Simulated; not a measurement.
```
! title: From HSE06 to G0W0: BiOBr (P4/nmm)
! method: G0W0 on HSE06, plane waves, PAW (and 1 further level or step)
! program: unnamed code
! settings of one run: cutoff 420 eV, 4×4×2 k-mesh, default PAW, empty bands 1111, screening cutoff 250 eV, screening contour deformation, QP bands (v2, c2)
! cost: 2 runs, 2.9 min in all on 1 × NVIDIA H100 80GB HBM3 (shared by 3 runs) with 3 threads of AMD EPYC 7R13 (Zen 3), shared host (the runs of this entry)
! notes: The database entry behind the starting cell differs from later determinations by our own check (0.1 to 0.3 % short, probably kX units). In doubt: masses and optical values from hybrid runs of this build are listed as unsure (in some of the runs), which bears on the screening that GW takes from such a start. The cell and positions come from the Crystallography Open Database and are kept as given unless a step says otherwise. Limits: no spin-orbit coupling. Bands and cutoff are finite, so the gap is not at the basis limit. The miss can reach some tenths of an eV and take either sign; the mesh is an error of its own. [rest of the remark cut]
! HSE06 gap: 3.04 eV, indirect
! G0W0 gap on the mesh: 3.75 eV, from k = (0.000, -0.500, -0.500) to k = (0.000, 0.000, -0.500)
! GW settings: 4×4×2 mesh, 1111 empty bands, screening to 250 eV
! known limits: not at the basis limit; no spin-orbit coupling; coarse k mesh
CELL_PARAMETERS angstrom
3.91600 0.00000 0.00000
0.00000 3.91600 0.00000
0.00000 0.00000 8.07700
ATOMIC_POSITIONS crystal
Bi 0.00000 0.50000 0.15400
Bi 0.50000 0.00000 0.84600
Br 0.00000 0.50000 0.65300
Br 0.50000 0.00000 0.34700
O 0.00000 0.00000 0.00000
O 0.50000 0.50000 0.00000
```

[Paths, hosts, dates, memory and timing lines, banners, echoed tables and standing remarks are left out of the program output.]

[Logs are printed without paths, hosts, clocks, repeated set-up lines and the standing remarks that a program may print on its own settings, such as how far it seeks lower states.]

[Runs of the session that timed out or met a known fault of the program may be left out.]

[Cells called generated may have been cut or substituted from an entry of the Crystallography Open Database or the Materials Project.]

[Hosts, paths, dates, database ids (printed as entryN), source tags and the programs' standing remarks are cut or masked in the printed files.]
